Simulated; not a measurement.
## LiPb with a Pb vacancy: spectral function in the small cell's zone

Wanted: the spectral function A(k,E) of LiPb with a Pb vacancy along the parent's path. Spin–orbit coupling is left out of the bands throughout.

Program: an electronic-structure code. Level of theory: DFT, PBEsol, plane-wave PAW, default files, scalar-relativistic. Results are calculated unless marked as measured.

**1. The host crystal**

The structure is trigonal, space group R-3m (No. 166). The conventional cell has a = 4.987 Å, b = 4.987 Å, c = 6.188 Å, α = 90.00°, β = 90.00°, γ = 120.00°. Pb has 8 Li at 3.06 to 3.09 Å nearest. Nearest to Li lie 8 Pb at 3.06 to 3.09 Å. Farther neighbours are not listed.

**2. The host crystal**

The perfect host is the reference for the supercell.

Contents of input.yaml:

```yaml
crystal:
  lattice:
    - [2.4935, 1.4396228962, 2.0626666667]
    - [-2.4935, 1.4396228962, 2.0626666667]
    - [0.0, -2.8792457924, 2.0626666667]
  atoms:
    - { symbol: Pb, position: [0.0, 0.0, 0.0] }
    - { symbol: Li, position: [0.5, 0.5, 0.5] }
kpoints:
  mp_grid: { grid: [6, 6, 6] }
scf:
  occupations: { method: fermi_dirac, width: 0.05 }
  n_extra_bands: 4
hamiltonian:
  xc: pbesol
  pseudopotentials: { kind: paw }
output:
  forces: true
  stress: true
```

On the command line:

```sh
$ dft run input.yaml --threads 4 --pin off --max-ram 12288MiB --backend cpu --events-out ev --progress --plain --runs-dir out
```

Numbers of over 12 decimals in the logs are rounded to 6 here.

The log of the run:

```text
scf.n_extra_bands = 4 over 9 filled bands (N_el = 17.0): the run solves 13 bands
Engine: dft, x86_64-unknown-linux-gnu
Pseudopotentials: kind: paw
Pseudopotential: Pb, paw, valence charge 14, recommended cutoff 420 eV (normal), Pb.paw
Pseudopotential: Li, paw, valence charge 3, recommended cutoff 420 eV (normal), Li.paw
Functional definition: PBEsol
  exchange = pbesol_x
  correlation = pbesol_c
Crystal: 2 atoms, lattice volume = 44.426 Å³
Basis set: ecut = 420 eV, 871 PW (Γ), exchange–correlation on 48×48×48 points (8 copies of the dense FFT grid, shifted against one another)
Bands: 13, of which v1, the nominal top of the filled ones, is band 9 counted from 1 (8 counted from 0)
Symmetry: 12 space group operations
Space group: R-3m (ITA 166), of the structure as read, at distance tolerance 3.5e-5 Å
k-points: 32 of 216
Non-local potential: Pb, projectors of the file, l = 0: 2, l = 1: 2, l = 2: 2, l = 3: 2
Non-local potential: Li, projectors of the file, l = 0: 3, l = 1: 2, l = 2: 1
PAW form: soft (Blöchl's): semilocal exchange-correlation on the pseudo side does not see the compensation charge
PAW frozen core: Pb, regenerated for the run's functional, and the local potential with it (the file was generated under x = pbe(κ = 0.804, μ = 0.219515), c = pbe(β = 0.066725))
PAW one-centre angular grid: Pb, 590 points (default); XC on 64 Gauss nodes
PAW one-centre angular grid: Li, 110 points (default); XC on 64 Gauss nodes
Initial density: superposition of atomic densities (neutral atoms: chi_scale 0, normalization atom), corrected by the library's trained network
Initial wavefunctions: pseudopotential atomic-orbital guess
Functional: x = pbesol(κ = 0.804, μ = 0.123457), c = pbesol(β = 0.046)
SCF iter   1: F=—  HF=-11958.559151 eV  |F-HF|=—  |Δ(HF+E_count)|=         —  Δρ=2.08e-3  dr2=1.34e-3  ethr=1.77e-3  ⟨swp⟩=6.2  Hψ=2400  notcnv=0
preconditioner: auto → none  [metal: Δε(μ)=0.055 eV  Ē_g=17.722 eV  σ=0.050 eV  W_gap=0.25  n_scr=6 (ndim 8)  ℏωp=21.6 eV  f_vac=0.000  D(μ)=1.15/eV (n_scr^D=6)  sad-step TF]
SCF iter   2: F=—  HF=-11958.557634 eV  |F-HF|=—  |Δ(HF+E_count)|=   1.52e-3  Δρ=1.13e-3  dr2=4.63e-4  ethr=7.87e-6  ⟨swp⟩=2.5  Hψ=945  notcnv=0
SCF iter   3: F=—  HF=-11958.557448 eV  |F-HF|=—  |Δ(HF+E_count)|=   1.86e-4  Δρ=5.45e-4  dr2=1.89e-4  ethr=2.73e-6  ⟨swp⟩=2.0  Hψ=683  notcnv=0
SCF iter   4: F=—  HF=-11958.557362 eV  |F-HF|=—  |Δ(HF+E_count)|=   8.59e-5  Δρ=1.33e-4  dr2=1.53e-5  ethr=1.11e-6  ⟨swp⟩=2.1  Hψ=608  notcnv=0
SCF iter   5: F=—  HF=-11958.557353 eV  |F-HF|=—  |Δ(HF+E_count)|=   9.37e-6  Δρ=3.97e-5  dr2=1.56e-6  ethr=8.98e-8  ⟨swp⟩=2.0  Hψ=656  notcnv=0
SCF iter   6: F=—  HF=-11958.557352 eV  |F-HF|=—  |Δ(HF+E_count)|=   5.64e-7  Δρ=1.67e-5  dr2=2.70e-7  ethr=9.19e-9  ⟨swp⟩=2.2  Hψ=655  notcnv=0
SCF iter   7: F=-11958.557352 eV  HF=-11958.557352 eV  |F-HF|=1.81e-8  |Δ(HF+E_count)|=   1.15e-7  Δρ=4.18e-6  dr2=1.79e-8  ethr=5.88e-10  ⟨swp⟩=4.6  Hψ=1282  notcnv=0
SCF 1 converged in 7 iterations: F = -11958.557352 eV  dr2 = 1.79e-8
  greatest PAW one-centre occupation: 0.999 electrons in one spin orbital (limit 2), on the Li atom at site 1 (counted from 0), in its partial waves of l = 0
SCF converged after 7 iterations
Free energy (F): -11958.557352 eV
Harris-Foulkes:  -11958.557352 eV  (|F-HF|=1.81e-8)
Internal energy: -11958.548750 eV  (E = F + TS)
E sigma→0 (E₀):  -11958.553051 eV
Entropy (-TS):   -0.008602 eV (-4.301 meV/atom)
Fermi energy:    8.303611 eV
--- Per-component energies (eV) ---
  E_band       = -143.667129
  E_kinetic    = 312.052624
  E_local      = -1249.022931  (includes V_loc(G=0)·N_el)
  E_nonlocal   = 318.309805
  E_hartree    = 485.507330
  E_xc         = -229.386730
  E_vxc        = -146.343111  (∫ρ·V_xc dr)
  E_paw        = -10276.727714  (= ΣΔE_a)
  E_vpaw       = -349.683189  (= ΣTr[D̂ρ^β])
  E_aug_tail   = 0.000062  (compensation charges beyond the density's cutoff)
  E_ewald      = -1319.343312
  E_core_change = 0.062117  (= ΣΔE_core)
  E_smearing   = -0.008602  (= −TS)
  E_closure    = -0.000000  (closes the sum)
  Σ components = -11958.557352   (vs F -11958.557352, Δ=0.00e0)
--- Forces (eV/Å), atoms counted from 1 ---
  atom   1  Pb     0.00000000     0.00000000     0.00000000
  atom   2  Li    -0.00000000     0.00000000     0.00000000
  max |Σ_I F_I| component: 6.57e-32 eV/Å
--- Stress (GPa, compression-positive) ---
       -0.960060       0.000000       0.000000
        0.000000      -0.960060       0.000000
        0.000000       0.000000      -1.429271
  P = ⅓ Tr σ = -1.1165 GPa (-11.165 kbar)
```

Elapsed: 0.28 s, on 4 threads of AMD EPYC 9R45 (Zen 5), shared host; peak memory 0.35 GiB.

Reading the cycles: dr2 is the Hartree energy of the density residual (eV), the measure of convergence; HF is the Harris–Foulkes estimate of the energy, which meets the free energy F at convergence.

This step gave:

```yaml
free_energy: -11958.5574 eV
energy_at_zero_smearing: -11958.5531 eV
smearing_term_ts: 0.008602 eV
fermi_energy: 8.304 eV
symmetry_operations: 12
pressure: -1.116 GPa
```

The run ends at a pressure of -1.12 GPa.

**3. Relaxation**

System of this step: Li8Pb7. The cell holds 15 atoms: 7 Pb and 8 Li. Cell: a = 7.084 Å, b = 7.892 Å, c = 7.892 Å, α = 66.6°, β = 90.2°, γ = 116.2°. It derives from LiPb. How the cell was made: vacancy; removed: Pb. Nearest the centre at fractional (0.625, 0.250, 0.500): Li10 at 3.06 Å, Li9 at 3.06 Å, Li13 at 3.06 Å, Li11 at 3.06 Å, Li8 at 3.06 Å, Li14 at 3.06 Å, Li12 at 3.09 Å, Li15 at 3.09 Å.

Atoms near a foreign or missing neighbour move off the ideal sites, so they are relaxed first.

Contents of input.yaml:

```yaml
crystal:
  lattice:
    - [4.987, 2.8792457924, 4.1253333334]
    - [-2.4935, -7.198114481, 2.0626666667]
    - [4.987, -5.7584915848, -2.0626666667]
  atoms:
    - { symbol: Pb, position: [0.125, 0.25, 0.5] }
    - { symbol: Pb, position: [0.375, 0.75, 0.5] }
    - { symbol: Pb, position: [0.0, 0.0, 0.0] }
    - { symbol: Pb, position: [0.25, 0.5, 0.0] }
    - { symbol: Pb, position: [0.875, 0.75, 0.5] }
    - { symbol: Pb, position: [0.5, 0.0, 0.0] }
    - { symbol: Pb, position: [0.75, 0.5, 0.0] }
    - { symbol: Li, position: [0.5625, 0.625, 0.25] }
    - { symbol: Li, position: [0.8125, 0.125, 0.25] }
    - { symbol: Li, position: [0.4375, 0.375, 0.75] }
    - { symbol: Li, position: [0.6875, 0.875, 0.75] }
    - { symbol: Li, position: [0.0625, 0.625, 0.25] }
    - { symbol: Li, position: [0.3125, 0.125, 0.25] }
    - { symbol: Li, position: [0.9375, 0.375, 0.75] }
    - { symbol: Li, position: [0.1875, 0.875, 0.75] }
kpoints:
  mp_grid: { grid: [6, 6, 4] }
scf:
  occupations: { method: fermi_dirac, width: 0.05 }
  n_extra_bands: 17
hamiltonian:
  xc: pbesol
  pseudopotentials: { kind: paw }
output:
  forces: true
relax:
  f_tol: 0.04
  max_steps: 40
```

The log of the run:

```text
[...]
Crystal: 15 atoms, lattice volume = 355.409 Å³
Basis set: ecut = 420 eV, 6953 PW (Γ), exchange–correlation on 96×108×108 points (8 copies of the dense FFT grid, shifted against one another)
Bands: 78, of which v1, the nominal top of the filled ones, is band 61 counted from 1 (60 counted from 0)
Symmetry: 2 space group operations
[...]
k-points: 76 of 144
[...]
SCF iter   1: F=—  HF=-83912.417909 eV  |F-HF|=—  |Δ(HF+E_count)|=         —  Δρ=2.15e-3  dr2=4.17e-2  ethr=1.77e-3  ⟨swp⟩=8.4  Hψ=30534  notcnv=0  defer=247
[...]
SCF iter   6: F=-83912.406537 eV  HF=-83912.406537 eV  |F-HF|=1.41e-8  |Δ(HF+E_count)|=   4.54e-7  Δρ=3.54e-6  dr2=4.29e-8  ethr=1.46e-9  ⟨swp⟩=1.0  Hψ=15667  notcnv=0
SCF 1 converged in 6 iterations: F = -83912.406537 eV  dr2 = 4.29e-8
[...]
relax step   1: F+E_penalty+E_count = -83912.40653667 eV  Δ(F+E_penalty+E_count) = +0.000e0 eV  max|allowed force component| = 1.778e-1 eV/Å  Δτ_max = 0.0000 Å  (6 SCF iters, dr2 threshold 4.00e-5 eV, accepted)
[...]
iter 1 solved again at ethr=3.79e-4 eV; its pass at ethr=3.10e-3 eV (dr2=4.63e-1 eV) is discarded
[...]
SCF iter   8: F=-83912.574522 eV  HF=-83912.574522 eV  |F-HF|=5.32e-8  |Δ(HF+E_count)|=   7.57e-7  Δρ=5.46e-6  dr2=1.95e-7  ethr=1.62e-9  ⟨swp⟩=4.0  Hψ=16478  notcnv=0
SCF 2 converged in 8 iterations: F = -83912.574522 eV  dr2 = 1.95e-7
[...]
relax step   2: F+E_penalty+E_count = -83912.57452242 eV  Δ(F+E_penalty+E_count) = -1.680e-1 eV  max|allowed force component| = 1.054e-1 eV/Å  Δτ_max = 0.1944 Å  (8 SCF iters, dr2 threshold 1.98e-6 eV, accepted)
SCF iter   1: F=—  HF=-83912.646041 eV  |F-HF|=—  |Δ(HF+E_count)|=         —  Δρ=4.36e-3  dr2=1.64e-1  ethr=1.33e-3  ⟨swp⟩=4.5  Hψ=12029  notcnv=0  defer=577
[...]
SCF iter   8: F=-83912.606827 eV  HF=-83912.606827 eV  |F-HF|=1.48e-9  |Δ(HF+E_count)|=   2.79e-7  Δρ=3.66e-6  dr2=6.97e-8  ethr=8.20e-11  ⟨swp⟩=3.8  Hψ=21307  notcnv=0
SCF 3 converged in 8 iterations: F = -83912.606827 eV  dr2 = 6.97e-8
relax step   3: F+E_penalty+E_count = -83912.60682714 eV  Δ(F+E_penalty+E_count) = -3.230e-2 eV  max|allowed force component| = 2.436e-2 eV/Å  Δτ_max = 0.1035 Å  (8 SCF iters, accepted)
NSCF: frozen V_eff on 76 k-points
the band table was solved once a step of the walk had ended and its energy, with any forces and stress, was formed, with the checks that follow a solve (29978 applications of the Hamiltonian). They found nothing against the state; the energy, forces and stress were not computed again (output.eigenvalues in the input reference)
SCF converged after 8 iterations
Free energy (F): -83912.606827 eV
[...]
Internal energy: -83912.578258 eV  (E = F + TS)
E sigma→0 (E₀):  -83912.592543 eV
Entropy (-TS):   -0.028569 eV (-1.905 meV/atom)
Fermi energy:    6.856760 eV
[...]
--- Forces (eV/Å), atoms counted from 1 ---
  atom   1  Pb     0.00000000     0.00000000     0.00000000
  atom   2  Pb     0.00882087    -0.01530276     0.00409460
  atom   3  Pb     0.00369170     0.00533656    -0.00362567
  atom   4  Pb    -0.00369170    -0.00533656     0.00362567
  atom   5  Pb    -0.00882087     0.01530276    -0.00409460
  atom   6  Pb    -0.02436383     0.01905144     0.01787172
  atom   7  Pb     0.02436383    -0.01905144    -0.01787172
  atom   8  Li    -0.00995697    -0.00400810     0.01083352
  atom   9  Li    -0.02023512     0.00602371    -0.00022780
  atom  10  Li     0.02023512    -0.00602371     0.00022780
  atom  11  Li     0.00995697     0.00400810    -0.01083352
  atom  12  Li    -0.00797006    -0.00337311     0.01362393
  atom  13  Li    -0.00327394     0.01683463     0.01197536
  atom  14  Li     0.00327394    -0.01683463    -0.01197536
  atom  15  Li     0.00797006     0.00337311    -0.01362393
  max |Σ_I F_I| component: 8.67e-19 eV/Å
--- Band table (eV; the first three rows and the last of 76) ---
  k-point 0: bands = [... 57 lower, 5.7540, 6.1752, 6.3845, 7.1410, 7.7328, 7.9749, 8.2440, 9.0086, ... 13 higher]
  k-point 1: bands = [... 57 lower, 5.6089, 5.8483, 6.0539, 7.5100, 7.6605, 7.9879, 8.4163, 8.8464, ... 13 higher]
  k-point 2: bands = [... 57 lower, 5.5822, 5.7110, 5.7766, 6.6634, 7.4242, 7.7522, 8.0990, 9.0978, ... 13 higher]
  k-point 75: bands = [... 57 lower, 6.0044, 6.3182, 6.3306, 6.4868, 6.6706, 6.7858, 7.3972, 7.9645, ... 13 higher]
--- Relaxed structure (3 steps of the walk, 3 accepted, 0 SCFs on fresh bases) ---
  F+E_penalty+E_count = -83912.60682714 eV   max|allowed force component| = 2.436e-2 eV/Å
  atoms:
    - { symbol: Pb, position: [0.125000, 0.25, 0.5] }
    - { symbol: Pb, position: [0.370836, 0.740086, 0.493546] }
    - { symbol: Pb, position: [0.00132741, 0.00374875, 0.00273458] }
    - { symbol: Pb, position: [0.248673, 0.496251, -0.00273458] }
    - { symbol: Pb, position: [0.879164, 0.759914, 0.506454] }
    - { symbol: Pb, position: [0.490432, -0.019561, 0.031187] }
    - { symbol: Pb, position: [0.759568, 0.519561, -0.031187] }
    - { symbol: Li, position: [0.567721, 0.595307, 0.267252] }
    - { symbol: Li, position: [0.805402, 0.137776, 0.266398] }
    - { symbol: Li, position: [0.444598, 0.362224, 0.733602] }
    - { symbol: Li, position: [0.682279, 0.904693, 0.732748] }
    - { symbol: Li, position: [0.030750, 0.598551, 0.265337] }
    - { symbol: Li, position: [0.330685, 0.135771, 0.267271] }
    - { symbol: Li, position: [0.919315, 0.364229, 0.732729] }
    - { symbol: Li, position: [0.219250, 0.901449, 0.734663] }
```

Elapsed: 29 s, on 4 threads; peak memory 2 GiB.

The steps of the relaxation:

```
step  energy less that of the first step (eV)  largest force component (eV/Å)
   1                                   0.0000                          0.1778
   2                                  -0.1680                          0.1054
   3                                  -0.2003                          0.0244
```

Forces are held to the 2 operations that the run works with; a distortion that breaks them can't arise in this run.

The atoms that moved most (Å):

| atom | dx | dy | dz | length |
| --- | --- | --- | --- | --- |
| Li11 | -0.186 | -0.129 | 0.075 | 0.239 |
| Li8 | 0.186 | 0.129 | -0.075 | 0.239 |
| Pb7 | -0.157 | 0.066 | 0.144 | 0.223 |
| Pb6 | 0.157 | -0.066 | -0.144 | 0.223 |
| Li12 | -0.016 | 0.011 | -0.217 | 0.218 |
| Li15 | 0.016 | -0.011 | 0.217 | 0.218 |
| Li9 | 0.015 | -0.207 | -0.037 | 0.211 |
| Li10 | -0.015 | 0.207 | 0.037 | 0.211 |

Numbers from this step:

```
free energy             : -83912.6068 eV
energy at zero smearing : -83912.5925 eV
smearing term TS        : 0.02857 eV
Fermi energy            : 6.857 eV
symmetry operations     : 2
```

The relaxation ends 13 meV an atom lower, with a largest force component of 0.024 eV/Å.

[end of part 1 of 2]

[Logs are printed without paths, hosts, clocks, repeated set-up lines and the standing remarks that a program may print on its own settings, such as how far it seeks lower states.]

[Hosts, paths, dates, database ids (printed as entryN), source tags and the programs' standing remarks are cut or masked in the printed files.]

[Maps of the electrostatic potential energy from the program leave out the sawtooth potential of an applied field or a dipole correction, so their vacuum need not be flat; work functions include it.]
